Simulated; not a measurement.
# C (Fd-3m): Au_C, q = −1, part 2 of 2

Wanted: the geometry of Au_C at charge −1 in C (Fd-3m), and the states that it brings. We take a cell of 128 host atoms with 1 C taken out and 1 Au put in.

Plane-wave PAW DFT, PBEsol; relaxation and single points of a defect supercell at fixed charge in a uniform background.

So far: The starting structure; Geometry, PBEsol.

## 3. Single point

Level of this step: plane-wave PAW DFT, PBEsol; single point of a charged defect supercell on the structure relaxed with PBEsol; PAW set soft_1.

The relaxed structure is kept and the sampling changed to a 2×2×2 shifted mesh. This run also reports how far each state near the gap is spread, and the spin density at the nuclei.

The sampling is now a 2×2×2 shifted mesh.

The input, qm1_M2.point/input.yaml:

```yaml
crystal:
  checkpoint: "../qm1_M2.relax.run"
  host: checkpoint
total_charge: -1
basis:
  ecutwfc: 420
  xc_grid: 2
hamiltonian:
  xc: pbesol
  pseudopotentials: { kind: paw, paw: { folder: soft_1 }, xc_functional: pbe }
kpoints:
  mp_grid: { grid: [2, 2, 2], shift: [0.5, 0.5, 0.5] }
magnetization:
  spin_polarized: true
  initial_magnetization: 2
  spin_locking: { lock_magnetization: hard }
scf:
  occupations: { method: fermi_dirac, width: 0.01 }
  max_iter: 80
output:
  forces: true
  eigenvalues: true
  charged_corrections:
    epsilon: 5.87
    static_epsilon: 5.87
    defect_position: [0.5, 0.5, 0.5]
  eigenstates: { localisation: true }
  populations: true
  efg: {}
  band_densities: [{ bands: [v1, v1] }, { bands: [c1, c1] }]
  write_density: true
  write_potential: true
  volumetric_format: npy
checkpoint:
  read: "../qm1_M2.relax.run"
  write: "../qm1_M2.point.run"
  compress: false
  write_wavefunctions: false
  write_every: 100000
```

Started as:

```bash
$ dft run input.yaml --threads 4 --pin off --max-ram 7536MiB --backend cpu --events-out ev --progress --plain --runs-dir out
```

Numbers of over 12 decimals in the logs are rounded to 6 here.

Output:

```text
[...]
crystal.checkpoint: the structure is that of <dir>, a `relax` run, at its step 10: its result, under pbesol at a charge of -1 e; 128 atoms read, 0 with a starting moment; crystal.structure_sha256 for this input is
Au: output.efg is read without spin–orbit coupling, which moves field gradients at and beside such atoms by some per cent and up to a factor of two; PAW files take it under magnetization.noncollinear and magnetization.spin_orbit
[...]
Crystal: 128 atoms, lattice volume = 718.100 Å³
Basis set: ecut = 420 eV, 14163 PW (Γ), exchange–correlation on 144×144×144 points (8 copies of the dense FFT grid, shifted against one another)
Bands: 393, of which v1, the nominal top of the filled ones, is band 264 counted from 1 (263 counted from 0)
Symmetry: 1 space group operations
[...]
k-points: 4 of 8 (time reversal used)
[...]
Stability of the state it starts from, as read at its close in the collinear treatment: not read negative (Ritz values of 1 − χ₀K, real part plus size of imaginary part, from 0.92 to 1.8, by its mixing steps under no symmetry); [...]
Starting moments: Σ|m| = 2 μB on 128 of 128 sites; this step starts from the density that it was given
[...]
iter 1 solved again at ethr=8.74e-5 eV; its pass at ethr=3.10e-3 eV (dr2=4.61e-1 eV) is discarded
[...]
SCF iter  10: F=-44303.979847 eV  HF=-44303.979847 eV  |F-HF|=2.18e-11  |Δ(HF+E_count)|=  7.28e-11  Δρ=1.15e-7 (↑1.09e-7 ↓1.15e-7)  dr2=1.51e-10  dr2_m=3.54e-11  M=2.000 μB ∫|m|=2.094 μB  ethr=2.93e-12  ⟨swp⟩=6.6  Hψ=12757  notcnv=0
SCF 1 converged in 10 iterations: F = -44303.979847 eV  dr2 = 1.51e-10
[...]
SCF converged after 10 iterations
[...]
Magnetization: 2.0000 μB (265.0000 up, 263.0000 down)
Absolute magnetization: 2.0960 μB (∫|ρ↑−ρ↓|, with the PAW one-centre terms)
[...]
Per-site moments (μB) at R_I (Å): [(-8.485215380178884e-5, 0.634440), (0.000347013, 0.633978), (-4.8060722350903164e-5, 0.633896), [... 125 left out ...]
Free energy (F): -44303.979847 eV
[...]
Internal energy: -44303.979507 eV  (E = F + TS)
E sigma→0 (E₀):  -44303.979677 eV
Entropy (-TS):   -0.000340 eV (-0.003 meV/atom)
Fermi energy:    16.582515 (↑ 17.420667, ↓ 16.549104) eV
[...]
--- Forces (eV/Å), atoms counted from 1 ---
  atom   1  C      0.03928466     0.03937058     0.03940200
  atom   2  C     -0.03841527    -0.03890119    -0.03857145
  [... 51 atoms left out ...]
  atom  54  C      0.46241418     0.22605579     0.22664145
  atom  55  C      0.01119073    -0.18407533     0.00494190
  [... 22 atoms left out ...]
  atom  78  C      0.22700084     0.46413397     0.22521318
  atom  79  C     -0.18291287     0.01084742     0.00553357
  [... 4 atoms left out ...]
  atom  84  C      0.22654186     0.22439087     0.46143508
  atom  85  Au    -0.34707311    -0.34586840    -0.34936970
  atom  86  C     -0.11656695    -0.11146863    -0.11339559
  [... 4 atoms left out ...]
  atom  91  C     -0.18338085     0.00427155     0.01195562
  [... 17 atoms left out ...]
  atom 109  C      0.00388452     0.01187898    -0.18385149
  [... 5 atoms left out ...]
  atom 115  C      0.00459113    -0.18335774     0.01193893
  [... 13 atoms left out ...]
  max |Σ_I F_I| component: 2.43e-6 eV/Å
--- PAW observables at the nuclei: V_zz in 10²¹ V/m², potentials from the cell's mean, atoms counted from 1 ---
  [... 106 lines on atoms farther from the defect left out ...]
  atom  54  C  V_zz =    -2.453753   η = 0.1340   by run symmetry: allowed
            electrostatic potential = -421.289915 V   contact ρ = 859.735917 e/Å³   contact ρ_s (e/Å³): all electrons +0.088709, valence +0.328493
  atom  55  C  V_zz =    -0.745171   η = 0.1875   by run symmetry: allowed
[...]
atom  78  C  V_zz =    -2.427581   η = 0.1329   by run symmetry: allowed
[...]
atom  79  C  V_zz =    -0.743464   η = 0.1857   by run symmetry: allowed
[...]
atom  84  C  V_zz =    -2.431160   η = 0.1327   by run symmetry: allowed
[...]
atom  85  Au V_zz =   -34.436249   η = 0.0094   by run symmetry: allowed
[...]
atom  86  C  V_zz =    -3.453859   η = 0.0018   by run symmetry: allowed
[...]
atom  91  C  V_zz =    -0.743645   η = 0.1857   by run symmetry: allowed
[...]
atom 109  C  V_zz =    -0.743383   η = 0.1850   by run symmetry: allowed
[...]
atom 115  C  V_zz =    -0.743781   η = 0.1855   by run symmetry: allowed
[...]
--- Charged-cell corrections in eV (Makov–Payne, q = -1.000 e, ε = 5.870) ---
[...]
E_corr1          = +0.395605  (monopole, q²α_M/2εL)
[...]
--- Band table (eV; the first three rows and the last of 8) ---
[...]
[... further k-points left out ...]
--- Löwdin populations: 128 sites ---
  site symbol       q [e]    m [muB]
     0      C      3.9924    -0.0001
     1      C      3.9928     0.0006
  [... 51 atoms left out ...]
    53      C      4.2541     0.3143
    54      C      3.9999    -0.0071
  [... 22 atoms left out ...]
    77      C      4.2527     0.3172
    78      C      3.9998    -0.0071
  [... 4 atoms left out ...]
    83      C      4.2528     0.3168
    84     Au     17.8251     0.2985
    85      C      4.3088     0.1907
  [... 4 atoms left out ...]
    90      C      3.9998    -0.0071
  [... 17 atoms left out ...]
   108      C      3.9998    -0.0072
  [... 5 atoms left out ...]
   114      C      3.9998    -0.0072
  [... 13 atoms left out ...]
  spilling = 0.003688 (of n_electrons = 528.000000)
--- Band densities, each state counted as filled ---
  window                                       electrons  max residual (eV)  cut levels
  bands: [v1, v1]                    1.000000 + 1.000000             1.4e-4           1
  bands: [c1, c1]                    1.000000 + 1.000000             1.4e-4           1
```

It took 2.7 min on 4 threads of Intel Xeon Platinum 8488C (Sapphire Rapids), shared host; peak memory 5.7 GiB.

Under PBEsol at a 2×2×2 shifted mesh the largest force component on this structure is 0.46 eV/Å, so it isn't at rest in these settings.

States next to the filling edge at the first k-point, on the run's own zero (eigenstates.tsv). The participation number counts the atoms that a state is spread over, of 128; bands count from 0.

```
spin  band  energy (eV)  occupation  participation  largest share on  share
down   257       12.656        1.00          113.0              C118   0.02
down   258       12.656        1.00          112.9               C88   0.02
down   259       13.086        1.00          124.3              Au85   0.01
down   260       13.559        1.00          122.1               C76   0.01
down   261       13.559        1.00          122.1              C110   0.01
down   262       16.491        1.00            8.3               C86   0.26
down   263       17.014        0.00            9.4               C84   0.22
down   264       17.015        0.00            9.4              Au85   0.20
down   265       18.423        0.00          115.8               C53   0.01
down   266       18.423        0.00          115.7               C76   0.01
down   267       18.483        0.00          115.1               C43   0.02
  up   259       13.068        1.00          123.0              Au85   0.01
  up   260       13.540        1.00          121.1              Au85   0.01
  up   261       13.540        1.00          121.1              Au85   0.01
  up   262       16.189        1.00            8.2               C86   0.26
  up   263       16.562        1.00            9.0              Au85   0.21
  up   264       16.565        1.00            9.0               C54   0.23
  up   265       18.408        0.00          116.0               C53   0.01
  up   266       18.409        0.00          116.0               C76   0.01
  up   267       18.466        0.00          115.7               C43   0.02
  up   268       18.524        0.00          111.4              C119   0.02
  up   269       18.525        0.00          111.4               C95   0.02
```

Under PBEsol at the first k-point of a 2×2×2 shifted mesh, the highest filled state is spin up, spread over 9 of 128 atoms, and the lowest empty one, 0.45 eV above it, is spin down, spread over 9 of 128 atoms.

Löwdin populations of the atoms near the centre, and their excess over far atoms of the same element, which can also hold differences between inequivalent host sites (the log counts sites from 0):

```
atom  distance from the centre (Å)  electrons  excess
Au85                          0.07     17.825       -
 C78                          1.87      4.253   0.260
 C84                          1.87      4.253   0.260
 C54                          1.89      4.254   0.261
 C86                          1.96      4.309   0.316
C109                          2.55      4.000   0.007
C115                          2.55      4.000   0.007
 C79                          2.56      4.000   0.007
```

The largest moments in the atoms' spheres: Au85 0.22, C78 0.13, C84 0.13, C54 0.13, C86 0.08, C102 0.02 μB.

Contact couplings A = (2/3) μ0 ge μB gN μN ρs / (2S h), for each element's most abundant magnetic isotope:

```
atom  isotope  distance from the centre (Å)  contact spin density (e/Å³)  A (MHz)
Au85    197Au                          0.07                        -4.93    -28.4
C102      13C                          3.90                        0.151     12.6
C114      13C                          3.90                        0.151     12.5
 C30      13C                          3.91                        0.151     12.5
 C24      13C                          3.91                        0.150     12.5
 C90      13C                          3.91                        0.150     12.5
 C72      13C                          3.90                        0.150     12.5
 C70      13C                          3.91                        0.124     10.4
 C82      13C                          3.91                        0.124     10.3
 C22      13C                          3.92                        0.122     10.2
```

Spin density in the ac plane at fractional y = 0.500, through the centre, with atoms of C and Au within 0.45 Å of it.

Ten even steps from '0' (-0.01 e/Å³) to '9' (0.17 e/Å³), each cell a mean:
```
0000000000000000000000000000
0000000000000000000000000000
0000000000000000000000000000
0001100000000001000000000000
0001100000000001100000000000
0000000000000000000000000000
0000000000000000000000000000
0000000000111100000000000000
0000001012234321000000000000
0001000024225642210000000000
0001100013216662110000110000
0000100001117996421000000000
0000000000012497652000000000
0000000000001255342100000000
0000000000000111122100000000
0000000000000013431000000000
0000000000000001221000000000
0000000000000000000000000000
0000000000000000011000000000
0000000000000000000000100000
0000000000000001100000110000
0000000000000000100000110000
0000000000000000000000000000
0000000000000000000000000000
```
Columns run along a (10.1 Å), rows up along c (10.1 Å). Atoms in or near the plane, at fractional coordinates: C at (0.00, 0.00), C at (0.00, 0.25), C at (0.00, 0.50), C at (0.00, 0.75), C at (0.25, 0.00), C at (0.25, 0.25), C at (0.24, 0.50), C at (0.24, 0.75), C at (0.50, 0.00), C at (0.50, 0.24), Au at (0.50, 0.50), C at (0.50, 0.76), C at (0.75, 0.00), C at (0.75, 0.24) and more.

Valence density in the ac plane at fractional y = 0.500, through the centre, with atoms of C and Au within 0.45 Å of it. It is the smooth field of the valence electrons, not physical close to the nuclei.

Ten steps, logarithmic in the rise over the least value, from '0' (0 e/Å³) to '9' (13 e/Å³), each cell a mean:
```
5532134553213455321345532134
4531003443100345410034531003
3443101344311234431013443101
3444333344433344443333444333
5444455544444555444455444445
5543355553334555433455543355
5532135553112455421345532134
4431013443101244420024531003
3442112443222223432113443101
3444333444346654444333444333
5544455544357886434555544455
5543455543247998633455543455
5532234553125899742245542134
4431013443102567631024432002
3442101344210234431013443101
3444333344432233432223444333
5444445544444444444444444445
5543355554335555444555543345
5532134553213455432345532134
4431003443101345420134542002
3443101344310234421013443101
3444333344433334443333444333
5444445544444554444445444455
5543355554335555434555543455
```
Columns run along a (10.1 Å), rows up along c (10.1 Å). Atoms in or near the plane, at fractional coordinates: C at (0.00, 0.00), C at (0.00, 0.25), C at (0.00, 0.50), C at (0.00, 0.75), C at (0.25, 0.00), C at (0.25, 0.25), C at (0.24, 0.50), C at (0.24, 0.75), C at (0.50, 0.00), C at (0.50, 0.24), Au at (0.50, 0.50), C at (0.50, 0.76), C at (0.75, 0.00), C at (0.75, 0.24) and more.

Electrostatic potential energy in the ac plane at fractional y = 0.500, through the centre, with atoms of C and Au within 0.45 Å of it. With pseudopotentials it is smooth inside the atoms' cores, unlike the true potential.

Values in eV, 13 rows by 16 columns, each cell a mean:
```
-23   2  13  -1 -24   3  13   0 -23   2  13  -1 -24   2  13   0
  2  -3  11  12   4  -2  11  11   3  -5  11  12   3  -3  11  12
-14  -5   1 -24 -13  -5   3 -21 -18  -6   3 -20 -15  -7   1 -21
-33   2  12 -12 -30   5  13  -5 -30   0  12 -10 -32   1  12 -11
  2   3  13  11   1   9  11   9   8   4  11  13   4   2  12  13
 -7 -11   2 -12  -6   4  -4 -26 -17   1   5 -10  -8 -10   1 -10
-37   1   8 -25 -34   7   6 -26 -35 -16  11 -14 -38  -2   9 -20
 -2   5  14  11  -1   7  14   7 -11  -7  12  13   1   5  14  11
  0 -12   5   1   0 -11   6   5   7   3   9   4   1 -11   5   0
-33   1   6 -27 -33   1   6 -26 -30  -2   4 -25 -32   1   6 -27
-12   4  14   7 -12   4  14   5 -15   3  13   6 -14   2  14   7
  2  -9   8   9   2  -9   8   8   2  -8   9   9   3  -8   8   8
-24  -2   3 -27 -24  -2   3 -27 -25  -3   3 -27 -23  -2   2 -27
```
Columns run along a (10.1 Å; values clipped at the 3rd and 97th percentile), rows up along c (10.1 Å). Atoms in or near the plane, at fractional coordinates: C at (0.00, 0.00), C at (0.00, 0.25), C at (0.00, 0.50), C at (0.00, 0.75), C at (0.25, 0.00), C at (0.25, 0.25), C at (0.24, 0.50), C at (0.24, 0.75), C at (0.50, 0.00), C at (0.50, 0.24), Au at (0.50, 0.50), C at (0.50, 0.76), C at (0.75, 0.00), C at (0.75, 0.24) and more.

From the caveats of place-levels on the PBEsol run of this state at a 2×2×2 shifted mesh, each cut to its opening words:

- charge −1 (2 μB): how wide its charge is, is not read beside other atoms or cores, and a band state would take no correction
- charge −1 (2 μB): its alignment with the host at atomic sites is doubtful: the mean over the far sites moves by +0.0681 eV from their farther parts to their nearer, more than [...]

## 4. Outcome

- charge: −1
- total moment: 2.00 μB, locked in the input
- energy gained in the first finished relaxation of this state as set up: 26.86 eV, from the randomly displaced start
- largest displacement from the ideal sites: 0.42 Å
- neighbours of Au85: C 1.89, C 1.90, C 1.90, C 1.90, C 2.53, C 2.53, C 2.53, C 2.56, C 2.56, C 2.56, C 2.56, C 2.56, C 2.56 Å
- correction by place-levels, image charge and alignment (PBEsol): -0.08 eV
- move of Au85 off its site: 0.07 Å
- highest filled state at the first k-point: spin up, spread over 9 of 128 atoms
- lowest empty state at the first k-point: 0.45 eV above it, spin down, spread over 9 of 128 atoms

**Reading.** At charge −1 the cell relaxes by 26.86 eV from its start (a figure that depends in part on that start) in its first finished relaxation; after the last one (PBEsol) atoms stand up to 0.42 Å from the ideal sites; at the first k-point the highest filled state is spread over 9 of 128 atoms and the lowest empty one lies 0.45 eV above it. place-levels (PBEsol) holds charge −1 at 0 μB (lowest) and 2 μB (0.02 eV over the lowest), and puts (0/−1) at 2.71 eV above the valence top, with a gap of 4.02 eV. The energy fell by 26.858 eV from the randomly displaced start; against the sites as typed, C86 ends farthest off, by 0.42 Å, once the mean shift is taken out. Limits: PBEsol makes the gap too small and tends to spread out bound carriers; spin–orbit coupling, which can matter with heavy atoms, is left out; force components of up to 0.46 eV/Å remain in a run at the final settings.

[Logs are printed without paths, hosts, clocks, repeated set-up lines and the standing remarks that a program may print on its own settings, such as how far it seeks lower states.]

[Hosts, paths, dates, database ids (printed as entryN), source tags and the programs' standing remarks are cut or masked in the printed files.]

[A defect's name tells the site on which it was built; relaxed atoms can leave that site.]

[For some hosts the program warned that the k-mesh of the response run may be too coarse for force constants and the static dielectric constant; such warnings are not shown here.]
